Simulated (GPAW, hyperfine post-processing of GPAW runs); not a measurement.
# Reading the 23Na spectrum of NaNiO2

Calculated values: DFT, revPBE+U, plane-wave PAW, GPAW setups, collinear spin, scalar-relativistic (GPAW), contact and point-dipole shifts scaled to 320 K with Θ = 0 K (a pure Curie law); spin-only moments, above the ordering temperature.

```xyz
8
Lattice="2.8555 0.0000 0.0000 0.0000 10.6543 0.0000 -1.4212 0.0000 2.6974" Properties=species:S:1:pos:R:3 pbc="T T T"
Ni    0.0000    0.0000    0.0000
Ni    0.0000    5.3271    0.0000
Na   -0.0194    7.9907    1.7069
Na    1.4537    2.6636    0.9905
O     0.0079    1.0444    1.9474
O     1.4264    9.6098    0.7500
O     1.4264    6.3715    0.7500
O     0.0079    4.2827    1.9474
```

23Na MAS at 9.4 T (105.9 MHz), 30 kHz, 320 K; contact and dipolar shift alone, no orbital or quadrupolar part; lines under 1.5 % of the strongest are left out. Lines of the NMR spectrum (strongest = 100):

```csv
position (ppm),intensity
905.4,14
1188.6,100
1471.8,10
1755.0,3.0
```

**Question.** Which lines are isotropic ones rather than spinning sidebands, and which Na atoms give them?

Sidebands are spaced by 283 ppm (the spinning rate over the resonance of 105.9 MHz). An isotropic line need not be the tallest: it is the area-weighted centre of its own family of sidebands, and the one that stays put when the rate is changed. Isotropic shifts: 1189 ppm for atom 3 and the 1 atom equivalent to it (12 Ni through links of 88 to 95° (12) and 165 to 169° (6)), reduced anisotropy 361 ppm.

Run time: 1.8 min on 4 MPI ranks of Arm Neoverse V2, shared host (GPAW, SCF, revPBE+U, spin-polarised, NaNiO2, 8 atoms, k-mesh 7×2×7, cutoff 500 eV).

[Logs are printed without paths, hosts, clocks, repeated set-up lines and the standing remarks that a program may print on its own settings, such as how far it seeks lower states.]

[Hosts, paths, dates, database ids (printed as entryN), source tags and the programs' standing remarks are cut or masked in the printed files.]
